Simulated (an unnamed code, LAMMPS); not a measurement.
# Molecular dynamics of a frame of liquid HfO2 from 3173 K, run at 300 K (129 atoms)

Wanted: a short trajectory of a frame of liquid HfO2 from 3173 K, run at 300 K (129 atoms) with its pair distributions.

Method: Kohn-Sham DFT, RPBE, PAW (set soft_2), plane waves, in the unnamed code.

Report form: the programs' logs are mostly left out.

**1. Set-up**

The cell holds 129 atoms: 43 Hf and 86 O. Its edges and angles: a = 12.261 Å, b = 12.261 Å, c = 12.261 Å, α = 90.0°, β = 90.0°, γ = 90.0°. 129 atoms (43 Zr, 86 O) placed at random at 4.77 g/cm³, melted at 4500 K for 20 ps at fixed volume with the Morse and Coulomb pair potential with partial charges (Pedone, Malavasi, Menziani, Cormack and Segre, J. Phys. Chem. B 110, 11780 (2006)). Snapshot at the end of a hold of 20 ps at 3173 K and fixed volume. Then Zr was replaced by Hf (the potential has no terms for the new elements, so the cell is a start for a DFT relaxation).

What the set-up can't give: The network of bonds at the start is that of the classical potential that made the cell. The cell was made at 3173 K but the dynamics is set to 300 K: the trajectory isn't one at 3173 K. Sampling is at Γ alone, for a cell whose shortest periodic width is 12 Å. The levels lack spin–orbit coupling, which is large for the heavy elements here.

**2. How the cell was made**

A classical potential supplies the starting structure, since it reaches far longer times than DFT.

This step: classical MD, Morse and Coulomb pair potential with partial charges (Pedone, Malavasi, Menziani, Cormack and Segre, J. Phys. Chem. B 110, 11780 (2006)) (LAMMPS 22 Jul 2025 - Update 4).

The input, in.lmp:

```
# melt-quench of Zr43O86
units metal
atom_style charge
boundary p p p
region box block 0 12.2605 0 12.2605 0 12.2605
create_box 2 box
mass 1 91.2240   # Zr
mass 2 15.9990   # O
create_atoms 1 random 43 32367 NULL overlap 1.5 maxtry 2000
create_atoms 2 random 86 32374 NULL overlap 1.5 maxtry 2000
pair_style hybrid/overlay pedone 5.5 coul/long 8.0
pair_coeff * * coul/long
pair_coeff 1 2 pedone 0.206237 2.479675 2.436997 1   # Zr-O
pair_coeff 2 2 pedone 0.042395 1.379316 3.618701 22   # O-O
set type 1 charge 2.4
set type 2 charge -1.2
kspace_style pppm 1.0e-4
neigh_modify delay 0 every 1 check yes
thermo_style custom step time temp pe press density
thermo_modify norm yes
timestep 0.002
thermo 100
min_style cg
minimize 1e-4 1e-4 200 2000
reset_timestep 0
velocity all create 4500 32368 mom yes dist gaussian
fix lim all nve/limit 0.05
fix lan all langevin 4500 4500 0.2 32369 zero yes
thermo 500
run 1000 post no
unfix lim
unfix lan
thermo 1666
fix md all nvt temp 4500 4500 0.2
run 10000 post no
unfix md
thermo 1666
fix md all nvt temp 4500 3173 0.2
run 5000 post no
unfix md
compute msd all msd com yes
thermo 2500
fix md all nvt temp 3173 3173 0.2
run 10000 post no
print "== T3173: mean square displacement over the hold $(c_msd[4]:%.2f) A^2"
unfix md
uncompute msd
write_dump all custom T3173.dump id type xs ys zs modify sort id
```

Command:

```console
lmp -in in.lmp -log none -nocite
```

**3. Single point at the start**

A single point comes first, to see the forces before anything moves.

The input, input.yaml:

```yaml
crystal:
  lattice:
    - [12.2605, 0.0, 0.0]
    - [0.0, 12.2605, 0.0]
    - [0.0, 0.0, 12.2605]
  atoms:
    - { symbol: Hf, position: [0.59965, 0.03697, 0.77067] }
    - { symbol: Hf, position: [0.35859, 0.26601, 0.80898] }
    - { symbol: Hf, position: [0.89051, 0.78203, 0.62721] }
    - { symbol: Hf, position: [0.08853, 0.84392, 0.15942] }
    - { symbol: Hf, position: [0.29579, 0.65273, 0.82113] }
    - { symbol: Hf, position: [0.57688, 0.78997, 0.39957] }
    - { symbol: Hf, position: [0.56462, 0.50989, 0.83053] }
    - { symbol: Hf, position: [0.03089, 0.13489, 0.30066] }
    - { symbol: Hf, position: [0.29297, 0.49484, 0.02754] }
    - { symbol: Hf, position: [0.47284, 0.10556, 0.99922] }
    - { symbol: Hf, position: [0.03754, 0.3051, 0.86072] }
    - { symbol: Hf, position: [0.75531, 0.2414, 0.71228] }
    - { symbol: Hf, position: [0.05811, 0.50547, 0.63604] }
    - { symbol: Hf, position: [0.46185, 0.44402, 0.57896] }
    - { symbol: Hf, position: [0.27798, 0.65812, 0.5549] }
    - { symbol: Hf, position: [0.70728, 0.30306, 0.97106] }
    - { symbol: Hf, position: [0.09401, 0.89423, 0.5025] }
    - { symbol: Hf, position: [0.33785, 0.2599, 0.35645] }
    - { symbol: Hf, position: [0.59333, 0.72909, 0.66553] }
    - { symbol: Hf, position: [0.62193, 0.30513, 0.31592] }
    - { symbol: Hf, position: [0.86807, 0.33334, 0.43437] }
    - { symbol: Hf, position: [0.96024, 0.11395, 0.05931] }
    - { symbol: Hf, position: [0.97423, 0.64554, 0.36498] }
    - { symbol: Hf, position: [0.15901, 0.4548, 0.28156] }
    - { symbol: Hf, position: [0.0195, 0.58583, 0.02008] }
    - { symbol: Hf, position: [0.91583, 0.8129, 0.94884] }
    - { symbol: Hf, position: [0.94528, 0.00527, 0.74724] }
    - { symbol: Hf, position: [0.89933, 0.38932, 0.16637] }
    - { symbol: Hf, position: [0.84571, 0.50004, 0.79337] }
    - { symbol: Hf, position: [0.6066, 0.80784, 0.97388] }
    - { symbol: Hf, position: [0.27217, 0.88754, 0.97151] }
    - { symbol: Hf, position: [0.32826, 0.99907, 0.27658] }
    [... 91 atom lines left out ...]
    - { symbol: O, position: [0.05937, 0.02608, 0.16224] }
    - { symbol: O, position: [0.99071, 0.52138, 0.24126] }
    - { symbol: O, position: [0.62138, 0.88262, 0.12427] }
    - { symbol: O, position: [0.1845, 0.56752, 0.92514] }
    - { symbol: O, position: [0.62817, 0.97874, 0.92749] }
    - { symbol: O, position: [0.19653, 0.20672, 0.76219] }
kpoints:
  mp_grid: { grid: [1, 1, 1] }
hamiltonian:
  xc: rpbe
scf:
  occupations: { method: gaussian, width: 0.05 }
output:
  forces: true
  stress: true
```

Command:

```console
dft run input.yaml --threads 8 --pin off --max-ram 15872MiB --backend cpu --events-out ev --progress --plain --runs-dir out
```

Elapsed: 52 s, on 8 threads of Arm Neoverse V2, shared host; peak memory 4.1 GiB; 6.6 min of CPU time.

The run gave:

```yaml
free_energy: -725660.1945 eV
free_energy_per_atom: -5625.2728 eV/atom
scf_cycles: 14
pressure: -5.24 GPa
r_m_s_force_component: 1.731 eV/Å
longest_force: 6.427 eV/Å
fermi_energy: 12.32 eV
```

The r.m.s. force component of 1.7 eV/Å and the pressure of -5.2 GPa set the starting point.

Neighbours are counted within 2.88 Å (O-Hf).

Length of the force by element and coordination:

| element | coordination | atoms | mean length of the force (eV/Å) | spread | least | most |
| --- | --- | --- | --- | --- | --- | --- |
| Hf | all | 43 | 3.47 | 1.49 | 1.27 | 6.43 |
| Hf | 5 | 9 | 4.20 | 1.36 | 1.62 | 6.41 |
| Hf | 6 | 24 | 3.23 | 1.41 | 1.42 | 5.82 |
| Hf | 7 | 9 | 3.47 | 1.67 | 1.27 | 6.43 |
| Hf | 8 | 1 | 2.68 | 0 | 2.68 | 2.68 |
| O | all | 86 | 2.28 | 1.07 | 0.397 | 5.07 |
| O | 2 | 12 | 2.25 | 1.61 | 0.511 | 5.07 |
| O | 3 | 60 | 2.31 | 0.984 | 0.397 | 4.65 |
| O | 4 | 14 | 2.17 | 0.778 | 0.941 | 3.62 |

**4. Dynamics started at 300 K**

A Nosé–Hoover thermostat steers the temperature while disturbing the dynamics little. The time step is 1.0 fs.

Edit input.yaml of step 3 so:

```diff
@@ -16 +16,8 @@
   stress: true
+md:
+  timestep: 1.0
+  n_steps: 70
+  ensemble: nvt_nose_hoover
+  temperature: 300
+  initial_velocities: maxwell_boltzmann
+  seed: 7681
```

It took 32 min on 8 threads; peak memory 4.6 GiB.

The program notes that the SCF threshold is loose for the stress and it switched symmetry off.

The trajectory, sampled:

| time (fs) | T (K) | potential (meV/atom) | conserved (meV/atom) |
| --- | --- | --- | --- |
| 0.0 | 300 | 0.0 | 0.00 |
| 5.0 | 494 | -25.0 | -0.06 |
| 9.0 | 856 | -71.8 | -0.17 |
| 14.0 | 1237 | -122.3 | -0.24 |
| 19.0 | 1344 | -140.5 | -0.20 |
| 23.0 | 1320 | -142.8 | -0.14 |
| 28.0 | 1340 | -153.3 | -0.16 |
| 33.0 | 1385 | -167.1 | -0.21 |
| 37.0 | 1356 | -169.5 | -0.20 |
| 42.0 | 1269 | -165.1 | -0.16 |
| 47.0 | 1230 | -166.8 | -0.16 |
| 51.0 | 1240 | -173.5 | -0.20 |
| 56.0 | 1221 | -178.6 | -0.21 |
| 61.0 | 1167 | -179.4 | -0.20 |
| 65.0 | 1123 | -179.9 | -0.21 |
| 70.0 | 1070 | -180.4 | -0.20 |

Mean square displacement from the first frame to the last: Hf 0.062 Å², O 0.27 Å².

Mean square displacement against time lag:

| time lag (fs) | Hf (Å²) | O (Å²) |
| --- | --- | --- |
| 1.0 | 1.7e-5 | 1.8e-4 |
| 2.0 | 6.7e-5 | 7.2e-4 |
| 3.0 | 1.5e-4 | 0.00162 |
| 5.0 | 4.3e-4 | 0.00451 |
| 6.0 | 6.1e-4 | 0.00649 |
| 8.0 | 0.00110 | 0.0115 |
| 9.0 | 0.00140 | 0.0145 |
| 10.0 | 0.00173 | 0.0178 |
| 12.0 | 0.00250 | 0.0254 |
| 13.0 | 0.00294 | 0.0295 |
| 15.0 | 0.00393 | 0.0386 |
| 16.0 | 0.00447 | 0.0434 |
| 18.0 | 0.00567 | 0.0535 |
| 19.0 | 0.00632 | 0.0587 |
| 20.0 | 0.00701 | 0.0640 |
| 22.0 | 0.00848 | 0.0749 |
| 23.0 | 0.00926 | 0.0804 |
| 25.0 | 0.0109 | 0.0914 |
| 26.0 | 0.0118 | 0.0968 |
| 27.0 | 0.0127 | 0.102 |
| 29.0 | 0.0146 | 0.113 |
| 30.0 | 0.0156 | 0.118 |
| 32.0 | 0.0177 | 0.129 |
| 33.0 | 0.0188 | 0.134 |
| 35.0 | 0.0210 | 0.144 |

Over the second half of 70 fs the temperature averages 1219 K, falling from about 1320 to 1112 K (means over the first and last quarter of that half). The conserved energy stays within 0.25 meV/atom, peak to peak. From first frame to last O has the largest mean square displacement, 0.27 Å² at the end; the farthest move is 1.17 Å. The mean temperature of 1219 K lies well off the 300 K of the input, so the thermostat hasn't yet brought the run to equilibrium. The count of bonds goes from 260 in the first frame to 261 in the last, by one set of cutoffs: 8 pairs passed out of them and 9 came within. The run spans 0.07 ps, too short for its means to be equilibrium values.

**5. Local order late in the run**

The g(r) is a mean over the second half; what follows it is taken at the last frame.

Bonds before and after, by the cutoffs listed below:

| pair | bonds before | bonds after | mean before (Å) | mean after (Å) | spread before (Å) | spread after (Å) |
| --- | --- | --- | --- | --- | --- | --- |
| O-Hf | 260 | 261 | 2.223 | 2.217 | 0.223 | 0.237 |

Density 8.15 g/cm³, 14.29 Å³ an atom.

Mean of 13 frames. g(r), total and by pair (bins of 0.1 Å):

| r (Å) | total | O-O | O-Hf | Hf-Hf |
| --- | --- | --- | --- | --- |
| 1.65 | 0.00 | 0.00 | 0.00 | 0.00 |
| 1.75 | 0.03 | 0.00 | 0.06 | 0.00 |
| 1.85 | 0.32 | 0.00 | 0.72 | 0.00 |
| 1.95 | 1.61 | 0.00 | 3.62 | 0.00 |
| 2.05 | 2.08 | 0.00 | 4.67 | 0.00 |
| 2.15 | 2.02 | 0.00 | 4.55 | 0.00 |
| 2.25 | 1.59 | 0.00 | 3.58 | 0.00 |
| 2.35 | 0.81 | 0.15 | 1.67 | 0.00 |
| 2.45 | 0.66 | 0.56 | 0.92 | 0.00 |
| 2.55 | 0.83 | 1.15 | 0.72 | 0.00 |
| 2.65 | 1.00 | 1.74 | 0.51 | 0.00 |
| 2.75 | 1.07 | 2.03 | 0.37 | 0.00 |
| 2.85 | 1.18 | 2.47 | 0.18 | 0.00 |
| 2.95 | 0.99 | 1.95 | 0.28 | 0.00 |
| 3.05 | 0.93 | 1.77 | 0.33 | 0.00 |
| 3.15 | 0.83 | 1.57 | 0.24 | 0.25 |
| 3.25 | 1.02 | 1.68 | 0.32 | 1.18 |
| 3.35 | 1.19 | 1.49 | 0.47 | 2.84 |
| 3.45 | 0.94 | 1.03 | 0.39 | 2.78 |
| 3.55 | 0.85 | 0.89 | 0.58 | 1.76 |
| 3.65 | 1.02 | 0.85 | 0.79 | 2.59 |
| 3.75 | 0.94 | 0.70 | 0.82 | 2.33 |
| 3.85 | 0.88 | 0.66 | 0.83 | 1.96 |
| 3.95 | 0.99 | 0.81 | 1.01 | 1.58 |
| 4.05 | 1.04 | 0.80 | 1.07 | 1.87 |
| 4.15 | 1.09 | 0.86 | 1.14 | 1.78 |
| 4.25 | 1.08 | 0.92 | 1.26 | 0.98 |
| 4.35 | 0.94 | 0.77 | 1.22 | 0.53 |
| 4.45 | 1.01 | 0.70 | 1.32 | 0.97 |
| 4.55 | 0.90 | 0.68 | 1.25 | 0.38 |
| 4.65 | 1.03 | 0.73 | 1.52 | 0.26 |
| 4.75 | 1.09 | 0.85 | 1.45 | 0.61 |
| 4.85 | 1.09 | 0.95 | 1.30 | 0.81 |
| 4.95 | 1.02 | 0.93 | 1.22 | 0.59 |
| 5.05 | 0.99 | 0.97 | 1.12 | 0.55 |
| 5.15 | 1.00 | 0.95 | 1.14 | 0.67 |
| 5.25 | 1.02 | 1.03 | 1.07 | 0.73 |
| 5.35 | 1.03 | 1.06 | 1.07 | 0.74 |
| 5.45 | 1.01 | 1.19 | 0.80 | 1.11 |
| 5.55 | 0.98 | 1.28 | 0.72 | 0.80 |
| 5.65 | 1.08 | 1.26 | 0.93 | 1.00 |
| 5.75 | 1.04 | 1.25 | 0.92 | 0.69 |
| 5.85 | 0.97 | 1.15 | 0.86 | 0.69 |
| 5.95 | 1.03 | 1.14 | 0.93 | 0.99 |

Bonds by pair of elements; cutoffs follow the first minimum of g(r), held within bounds set by covalent radii, and pairs that aren't listed don't count as bonded:

| pair A-B | cutoff (Å) | bonds | mean length (Å) | spread (Å) | shortest (Å) | B about A | A about B |
| --- | --- | --- | --- | --- | --- | --- | --- |
| O-Hf | 2.88 | 261 | 2.22 | 0.237 | 1.81 | 3.04 | 6.07 |

How many atoms have how many bonded neighbours:

| element | mean | 2 | 3 | 4 | 5 | 6 | 7 | 8 |
| --- | --- | --- | --- | --- | --- | --- | --- | --- |
| Hf | 6.07 | 0 | 0 | 1 | 5 | 28 | 8 | 1 |
| O | 3.04 | 13 | 57 | 16 | 0 | 0 | 0 | 0 |

Bond angles (no mean is given where the spread exceeds 20°):

| angle | count | mean (°) | spread (°) |
| --- | --- | --- | --- |
| O-Hf-O | 672 | - | - |
| Hf-O-Hf | 280 | 115 | 19.9 |

Bond length by coordination (bonds to H left out):

| element | coordination | atoms | mean bond length (Å) |
| --- | --- | --- | --- |
| Hf | 4 | 1 | 2.04 |
| Hf | 5 | 5 | 2.15 |
| Hf | 6 | 28 | 2.20 |
| Hf | 7 | 8 | 2.29 |
| Hf | 8 | 1 | 2.35 |
| O | 2 | 13 | 2.00 |
| O | 3 | 57 | 2.20 |
| O | 4 | 16 | 2.35 |

First main peaks of g(r), for some of the pairs, lie near 2.8 Å (O-O) and 2.1 Å (O-Hf). With the cutoffs above, 65 % of Hf atoms have 6 and 66 % of O atoms have 3 bonded neighbours. Bonds at O atoms with 2 neighbours average 2.00 Å, against 2.35 Å at those with 4.

(Part 1 of 2 ends here.)

[Logs are printed without paths, hosts, clocks, repeated set-up lines and the standing remarks that a program may print on its own settings, such as how far it seeks lower states.]

[Hosts, paths, dates, database ids (printed as entryN), source tags and the programs' standing remarks are cut or masked in the printed files.]
